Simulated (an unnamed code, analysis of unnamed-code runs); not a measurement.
Entries from a set of simulations; values are calculated unless marked as measured.

## Li5SbO5 (C2/m), nudged elastic band: V_O hop (2.8 Å) (q = +2)

The cell holds 43 atoms: 20 Li, 4 Sb and 19 O. Its edges and angles: a = 7.062 Å, b = 9.527 Å, c = 10.478 Å, α = 41.0°, β = 91.5°, γ = 76.7°. It derives from Li5SbO5 (space group C2/m). Nearest the centre at fractional (0.380, 0.374, 0.620): O26 at 1.11 Å, Sb24 at 1.56 Å, Li6 at 1.63 Å, O32 at 2.33 Å, O29 at 2.36 Å, Li4 at 2.77 Å, Li1 at 2.78 Å, Li12 at 2.87 Å. The cell carries charge +2.

```
method                                  : plane-wave PAW DFT, PBEsol; relaxation of all atoms of a defect supercell at fixed charge in a uniform background (and 1 further level or step)
program                                 : unnamed code
settings of one run                     : cutoff 420 eV, 1×1×1 k-mesh, hop length ideal 2.77006 Å
cost                                    : 4 runs, 7.2 min in all on 4 threads of Intel Xeon Platinum 8488C (Sapphire Rapids), shared host (the runs of this entry)
notes                                   : The cell carries charge +2 in a uniform background. One k-point samples the zone, so gaps and level spacings can miss the band edges. With an assumed prefactor of 1e13 per second it gives one hop a second along this one path at about 240 K; whether such hops link up through the crystal wasn’t checked. What this leaves open: sampling at the zone centre alone can move energies of charged and open-shell states by tenths of an eV or more in cells of this size; periodic copies of the defect are only 7.1 Å apart; spin–orbit coupling, which can matter with heavy atoms, is left out.
barrier forward                         : 0.63 eV
barrier backward                        : 0.26 eV
end less start                          : 0.36 eV
hop length                              : 2.34 Å
band iterations, as the log counts them : 16
```

The top of the band lies 0.63 eV above the start and 0.26 eV above the end. The ends differ by 0.36 eV, so they aren't like places or like states; the smaller barrier is only the way out of the higher one.

[Logs are printed without paths, hosts, clocks, repeated set-up lines and the standing remarks that a program may print on its own settings, such as how far it seeks lower states.]

[Hosts, paths, dates, database ids (printed as entryN), source tags and the programs' standing remarks are cut or masked in the printed files.]
